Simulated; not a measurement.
# Debugging a many-body input for InS (Pnnm)

What is wrong with this input for InS (Pnnm)?

Program: an electronic-structure code. Level of theory: G0W0 on LDA, plane waves, PAW. Results are calculated unless marked as measured.

The database entry behind the starting cell differs from later determinations by our own check (old, unrefined inner coordinates), so it need not match the best structure at ambient conditions.

## (1) Set-up

Symmetry: Pnnm, No. 58, orthorhombic system. The conventional cell has a = 4.443 Å, b = 10.642 Å, c = 3.940 Å, α = 90.00°, β = 90.00°, γ = 90.00°. Nearest to In lie 3 S at 2.56 to 2.58 Å and 1 In at 2.80 Å. S has 3 In at 2.56 to 2.58 Å nearest. Farther neighbours and most contacts between anions are not listed.

Structure file:

```cif
data_structure
_symmetry_space_group_name_H-M 'Pnnm'
_symmetry_Int_Tables_number 58
_cell_length_a 4.4430
_cell_length_b 10.6420
_cell_length_c 3.9400
_cell_angle_alpha 90.000
_cell_angle_beta 90.000
_cell_angle_gamma 90.000
_cell_volume 186.29
loop_
_atom_site_label
_atom_site_type_symbol
_atom_site_symmetry_multiplicity
_atom_site_Wyckoff_symbol
_atom_site_fract_x
_atom_site_fract_y
_atom_site_fract_z
_atom_site_occupancy
In1 In 4 g 0.12500 0.12100 0.00000 1
S1 S 4 g 0.99500 0.35500 0.00000 1
```

The cell and positions come from the Crystallography Open Database and are kept as given unless a step says otherwise. The default PAW set here is soft_2. Its files were made with PBE.

## (2) First try

File input.yaml:

```yaml
crystal:
  lattice:
    - [4.443, 0.0, 0.0]
    - [0.0, 10.642, 0.0]
    - [0.0, 0.0, 3.94]
  atoms:
    - { symbol: In, position: [0.125, 0.121, 0.0] }
    - { symbol: In, position: [0.875, 0.879, 0.0] }
    - { symbol: In, position: [0.625, 0.379, 0.5] }
    - { symbol: In, position: [0.375, 0.621, 0.5] }
    - { symbol: S, position: [0.995, 0.355, 0.0] }
    - { symbol: S, position: [0.005, 0.645, 0.0] }
    - { symbol: S, position: [0.495, 0.145, 0.5] }
    - { symbol: S, position: [0.505, 0.855, 0.5] }
kpoints:
  mp_grid: { grid: [4, 2, 4] }
hamiltonian:
  xc: lda
scf:
  occupations: { method: fixed }
gw:
  n_empty_bands: 4
  ecut_chi: 40
  qp_bands: [v2, c2]
  qp_kpoints: band_edges
  screening: { model: contour_deformation }
```

Launch:

```bash
dft run input.yaml --threads 3 --pin off --max-ram 92160MiB --backend cuda --events-out ev --progress --plain --runs-dir out --devices 1 --max-vram 13GiB
```

Numbers of over 12 decimals in the logs are rounded to 6 here.

Log:

```text
GPUs: using 1 of 1 available (devices: 1).
Engine: dft, x86_64-unknown-linux-gnu
Pseudopotentials: kind: paw
Pseudopotential: In, paw, valence charge 13, recommended cutoff 420 eV (normal), In.paw
Pseudopotential: S, paw, valence charge 6, recommended cutoff 420 eV (normal), S.paw
Functional definition: SPW92
  exchange = slater_x
  correlation = pw_c
device memory: the entry about to start is reckoned to put 2.4 GiB on a device that reports 54.0 GiB free (of which the cap on the GPU budget leaves the run 13.0 GiB)
GPU FFT provider: cuFFT
GPU libraries: cuBLAS 13.8.2, cuFFT 12.4.0, cuSOLVER 12.3.4
Crystal: 8 atoms, lattice volume = 186.293 Å³
Basis set: ecut = 420 eV, 3645 PW (Γ)
Bands: 46, of which v1, the nominal top of the filled ones, is band 38 counted from 1 (37 counted from 0)
Symmetry: 8 space group operations
Space group: Pnnm (ITA 58), of the structure as read, at distance tolerance 5.7e-5 Å
k-points: 18 of 32
Non-local potential: In, projectors of the file, l = 0: 2, l = 1: 2, l = 2: 2, l = 3: 2
Non-local potential: S, projectors of the file, l = 0: 2, l = 1: 2, l = 2: 2
PAW form: soft (Blöchl's): semilocal exchange-correlation on the pseudo side does not see the compensation charge
PAW frozen core: In, regenerated for the run's functional, and the local potential with it (the file was generated under x = pbe(κ = 0.804, μ = 0.219515), c = pbe(β = 0.066725))
PAW frozen core: S, regenerated for the run's functional, and the local potential with it (the file was generated under x = pbe(κ = 0.804, μ = 0.219515), c = pbe(β = 0.066725))
PAW one-centre angular grid: In, 590 points (default); XC on 64 Gauss nodes
PAW one-centre angular grid: S, 110 points (default); XC on 64 Gauss nodes
Initial density: superposition of atomic densities (neutral atoms: chi_scale 0, normalization atom), corrected by the library's trained network
Initial wavefunctions: pseudopotential atomic-orbital guess
GPU buffer pool allocated for 58320 grid points (all kernels)
GPU transforms: local potential and band sums: pruned to the plane-wave sphere, on 30×72×27
Functional: x = slater, c = lda
SCF iter   1: F=—  HF=-25311.024511 eV  |F-HF|=—  |Δ(HF+E_count)|=         —  Δρ=9.36e-3  dr2=2.11e-1  ethr=1.77e-3  ⟨swp⟩=5.0  Hψ=2647  notcnv=0  defer=105
preconditioner: auto → Resta (q_TF=auto, 2.350 Å⁻¹)  ε∞=4.2  [insulator: Δε(μ)=0.980 eV  Ē_g=13.242 eV  n_scr=42 (ndim 8)  ℏωp=23.7 eV  f_vac=0.000  ε∞_Penn≈4.2]
SCF iter   2: F=—  HF=-25310.968185 eV  |F-HF|=—  |Δ(HF+E_count)|=   5.63e-2  Δρ=3.73e-3  dr2=2.60e-2  ethr=2.78e-4  ⟨swp⟩=2.9  Hψ=1211  notcnv=0  defer=108
SCF iter   3: F=—  HF=-25310.959909 eV  |F-HF|=—  |Δ(HF+E_count)|=   8.28e-3  Δρ=8.38e-4  dr2=1.20e-3  ethr=3.42e-5  ⟨swp⟩=3.0  Hψ=1493  notcnv=0  defer=108
SCF iter   4: F=—  HF=-25310.959568 eV  |F-HF|=—  |Δ(HF+E_count)|=   3.41e-4  Δρ=1.71e-4  dr2=5.17e-5  ethr=1.58e-6  ⟨swp⟩=2.1  Hψ=1029  notcnv=0  defer=108
SCF iter   5: F=—  HF=-25310.959557 eV  |F-HF|=—  |Δ(HF+E_count)|=   1.13e-5  Δρ=4.85e-5  dr2=4.00e-6  ethr=6.80e-8  ⟨swp⟩=2.0  Hψ=1385  notcnv=0  defer=83
SCF iter   6: F=—  HF=-25310.959558 eV  |F-HF|=—  |Δ(HF+E_count)|=   8.92e-7  Δρ=7.31e-6  dr2=1.28e-7  ethr=5.26e-9  ⟨swp⟩=1.3  Hψ=810  notcnv=0  defer=83
SCF iter   7: F=-25310.959558 eV  HF=-25310.959558 eV  |F-HF|=3.86e-9  |Δ(HF+E_count)|=   3.99e-8  Δρ=2.13e-6  dr2=8.96e-9  ethr=1.32e-10  ⟨swp⟩=9.7  Hψ=2969  notcnv=0
SCF 1 converged in 7 iterations: F = -25310.959558 eV  dr2 = 8.96e-9
[...]
device memory: the entry about to start is reckoned to put 3.0 GiB (of the 3.1 GiB reckoned in all, the device holds 0.1 GiB already) on a device that reports 53.7 GiB free (of which the cap on the GPU budget leaves the run 12.9 GiB)
NSCF: frozen V_eff on 18 k-points
[...]
gw.qp_kpoints: band_edges: 12 of 18 stored k-points solved, in 2 passes; an edge of the gap read off the rows below is read off those points alone
    valence top: of the k-points left out ik 10 came nearest to being solved in a further pass, in band 38 (counted from 1, as in the quasiparticle table): it holds the edge there only if its correction is more favourable than any solved in that band by at least 0.642 eV; those differ by 0.461 eV
    conduction bottom: of the k-points left out ik 16 came nearest to being solved in a further pass, in band 40 (counted from 1, as in the quasiparticle table): it holds the edge there only if its correction is more favourable than any solved in that band by at least 0.581 eV; those differ by 0.500 eV
  `?` marks the rows in doubt; gw_qp.tsv's column doubts and the gw_qp event give each row's grounds
    ik  band        ε_KS         Σx   Σc(E_QP)       V_xc       Z   E_QP_lin       E_QP  E_QP is
     0    37      6.2842   -18.4005     3.0791   -15.8888  0.7191     6.8407     6.8516  root
     0    38      6.5082   -16.4076     2.2708   -14.9513  0.7303     7.3046     7.3227  root
     0    39      8.6197   -11.7141    -1.4664   -15.3532  0.7839    10.9103    10.7925  root ?
     0    40      9.7728   -11.8542    -2.1323   -16.0169  0.7451    11.9358    11.8031  root ?
     2    37      6.5656   -15.4050     2.1918   -14.0705  0.7571     7.4047     7.4229  root
     2    38      6.5656   -15.4050     2.1918   -14.0705  0.7571     7.4047     7.4229  root
     2    39      9.3292    -7.9745    -1.8371   -11.9677  0.8152    11.6245    11.4854  root ?
     2    40      9.3292    -7.9745    -1.8371   -11.9677  0.8152    11.6245    11.4854  root ?
     3    37      6.3596   -15.8353     2.4115   -14.1927  0.7286     7.1105     7.1286  root
     3    38      6.3596   -15.8353     2.4115   -14.1927  0.7286     7.1105     7.1286  root
     3    39      8.4094   -11.4895    -1.5077   -15.0043  0.7771    10.5130    10.4165  root
     3    40      8.4094   -11.4895    -1.5077   -15.0043  0.7771    10.5130    10.4165  root
     4    37      6.7366   -16.4190     2.4413   -14.7310  0.7427     7.4748     7.4899  root
     4    38      6.7366   -16.4190     2.4413   -14.7310  0.7427     7.4748     7.4899  root
     4    39      8.9672   -10.2624    -1.8803   -14.3971  0.7888    11.3805    11.2216  root ?
     4    40      8.9672   -10.2624    -1.8803   -14.3971  0.7888    11.3805    11.2216  root ?
     6    37      6.3631   -16.3925     2.5244   -14.6136  0.7233     7.0902     7.1086  root
     6    38      7.0164   -17.0841     2.4629   -15.4235  0.7397     7.8023     7.8187  root
     6    39      9.2946   -10.7624    -1.8331   -15.0319  0.7923    11.8851    11.7310  root ?
     6    40      9.7378   -11.0226    -2.1367   -15.4153  0.7656    12.1560    11.9938  root ?
     7    37      6.5201   -17.4604     2.6585   -15.4940  0.7353     7.1982     7.2122  root
     7    38      6.8461   -17.1029     2.5792   -15.2453  0.7371     7.5533     7.5677  root
     7    39      9.7227   -11.1172    -2.0652   -15.6452  0.7759    12.3491    12.1855  root ?
     7    40      9.8650    -9.4179    -2.0724   -13.9971  0.7963    12.5221    12.3718  root ?
[...]
9    39      8.9029   -10.6998    -1.8296   -14.8611  0.7914    11.3857    11.2346  root ?
     9    40      8.9029   -10.6998    -1.8296   -14.8611  0.7914    11.3857    11.2346  root ?
[...]
11    39      8.9036   -10.0637    -1.9541   -14.3764  0.7921    11.4196    11.2621  root ?
    11    40      8.9036   -10.0637    -1.9541   -14.3764  0.7921    11.4196    11.2621  root ?
[...]
14    38      5.4776   -16.2455     2.9583   -13.7957  0.6885     5.9752     5.9861  root
[...]
14    40      9.4808   -11.6864    -1.9350   -15.7599  0.7644    11.7674    11.6193  root ?
    15    37      7.3297   -16.8037     2.2808   -15.4292  0.7546     8.2178     8.2361  root
    15    38      7.3297   -16.8037     2.2808   -15.4292  0.7546     8.2178     8.2361  root
    15    39      9.1433    -9.1420    -1.9088   -13.4275  0.8082    11.6796    11.5200  root ?
    15    40      9.1433    -9.1420    -1.9088   -13.4275  0.8082    11.6796    11.5200  root ?
    17    37      6.4602   -16.7579     2.6173   -14.7693  0.7295     7.0765     7.0888  root
    17    38      6.4602   -16.7579     2.6173   -14.7693  0.7295     7.0765     7.0888  root
    17    39      8.3556   -10.4673    -1.8004   -14.4998  0.7878    10.7165    10.5878  root ?
    17    40      8.3556   -10.4673    -1.8004   -14.4998  0.7878    10.7165    10.5878  root ?
[key lines of the parts left out:]
SCF converged after 7 iterations
Free energy (F): -25310.959558 eV
Fermi energy:    7.329736 eV
```

It took 8.4 s on 1 × NVIDIA H100 80GB HBM3 (shared by 6 runs) with 3 threads of AMD EPYC 7R13 (Zen 3), shared host; peak memory 1.1 GiB; 9.5 s of CPU time.

**Diagnosis.**

The run ended normally, though the input holds a fault or crude settings.

The fault: four empty bands in G0W0. The sums over empty states are cut off almost at the gap, so screening and correlation are far from complete.

It printed a gap of 2.18 eV, which is an artefact of the settings.

## (3) A better input

G0W0 replaces the xc potential by the self-energy, built once from these orbitals. Only a window of levels is corrected, while the sums run over the empty bands that the input names.

input.yaml, as its differences from that of step 2:

```diff
@@ -21,4 +21,4 @@
 gw:
-  n_empty_bands: 4
-  ecut_chi: 40
+  n_empty_bands: 474
+  ecut_chi: 108
   qp_bands: [v2, c2]
```

Log:

```text
GPUs: using 1 of 1 available (devices: 1).
[...]
GPU FFT provider: cuFFT
GPU libraries: cuBLAS 13.8.2, cuFFT 12.4.0, cuSOLVER 12.3.4
Crystal: 8 atoms, lattice volume = 186.293 Å³
Basis set: ecut = 420 eV, 3645 PW (Γ)
Bands: 46, of which v1, the nominal top of the filled ones, is band 38 counted from 1 (37 counted from 0)
Symmetry: 8 space group operations
[...]
k-points: 18 of 32
[...]
GPU buffer pool allocated for 58320 grid points (all kernels)
[...]
SCF iter   1: F=—  HF=-25311.024511 eV  |F-HF|=—  |Δ(HF+E_count)|=         —  Δρ=9.36e-3  dr2=2.11e-1  ethr=1.77e-3  ⟨swp⟩=5.0  Hψ=2647  notcnv=0  defer=105
[...]
SCF iter   7: F=-25310.959558 eV  HF=-25310.959558 eV  |F-HF|=3.86e-9  |Δ(HF+E_count)|=   3.99e-8  Δρ=2.13e-6  dr2=8.96e-9  ethr=1.32e-10  ⟨swp⟩=9.7  Hψ=2969  notcnv=0
SCF 1 converged in 7 iterations: F = -25310.959558 eV  dr2 = 8.96e-9
[...]
2    37      6.5656   -15.4050     1.0928   -14.0705  0.7576     6.3229     6.3239  root
     2    38      6.5656   -15.4050     1.0928   -14.0705  0.7576     6.3229     6.3239  root
     2    39      9.3292    -7.9745    -3.6862   -11.9677  0.7791     9.6378     9.6363  root
     2    40      9.3292    -7.9745    -3.6862   -11.9677  0.7791     9.6378     9.6363  root
     3    37      6.3596   -15.8353     1.4186   -14.1927  0.7402     6.1346     6.1356  root *
     3    38      6.3596   -15.8353     1.4186   -14.1927  0.7402     6.1346     6.1356  root *
     3    39      8.4094   -11.4895    -3.1137   -15.0043  0.7622     8.8123     8.8105  root *
     3    40      8.4094   -11.4895    -3.1137   -15.0043  0.7622     8.8123     8.8105  root *
[...]
17    37      6.4602   -16.7579     1.7052   -14.7693  0.7392     6.1751     6.1768  root
    17    38      6.4602   -16.7579     1.7052   -14.7693  0.7392     6.1751     6.1768  root
    17    39      8.3556   -10.4673    -3.5395   -14.4998  0.7706     8.8518     8.8487  root
    17    40      8.3556   -10.4673    -3.5395   -14.4998  0.7706     8.8518     8.8487  root
[key lines of the parts left out:]
SCF converged after 7 iterations
Free energy (F): -25310.959558 eV
Fermi energy:    7.329736 eV
```

Wall time 40 s (1 × NVIDIA H100 80GB HBM3 (shared by 6 runs) with 3 threads); peak memory 2.3 GiB; 65 s of CPU time.

This step gave:

```yaml
bands_summed: 512
rpa_eps_infinity_on_this_mesh_eigenvalues: 9.072, 9.362, 16.20
plane_waves_in_the_screening_matrix: 475
q_points_in_the_mesh: 32
g0w0_gap_on_the_mesh: 1.680 eV
k_of_the_valence_top: -0.5, -0.5, 0
k_of_the_conduction_bottom: 0, -0.5, 0
starting_gap_on_the_mesh: 1.026 eV
z_at_the_valence_top: 0.7504
z_at_the_conduction_bottom: 0.7622
least_direct_g0w0_gap_on_the_computed_points: 2.474 eV
```

The gap on the mesh goes from 1.03 eV to 1.68 eV, a correction of +0.65 eV, though a band edge has moved to another state.

## (4) Summary of results

```yaml
first_try: converged after 8.4 s
better_run: G0W0 gap on the mesh 1.68 eV (4×2×4 mesh, 474 empty bands, screening to 108 eV)
```

In words: The second run differs in: empty bands and screening cutoff (eV). Bands and cutoff are finite, so the gap is not at the basis limit. The miss can reach some tenths of an eV and take either sign; the mesh is an error of its own. The 4×2×4 mesh is coarse for this cell (its supercell is 16 Å along the shortest edge). The RPA ε∞ on it, from the LDA start, is 9.07, 9.36 and 16.20; such meshes misread the long-range screening, most where the gap is narrow. The many-body steps are scalar-relativistic: spin-orbit coupling is not in them.

[Paths, hosts, dates, memory and timing lines, banners, echoed tables and standing remarks are left out of the program output.]

[Logs are printed without paths, hosts, clocks, repeated set-up lines and the standing remarks that a program may print on its own settings, such as how far it seeks lower states.]

[Runs of the session that timed out or met a known fault of the program may be left out.]

[Cells called generated may have been cut or substituted from an entry of the Crystallography Open Database or the Materials Project.]

[Hosts, paths, dates, database ids (printed as entryN), source tags and the programs' standing remarks are cut or masked in the printed files.]
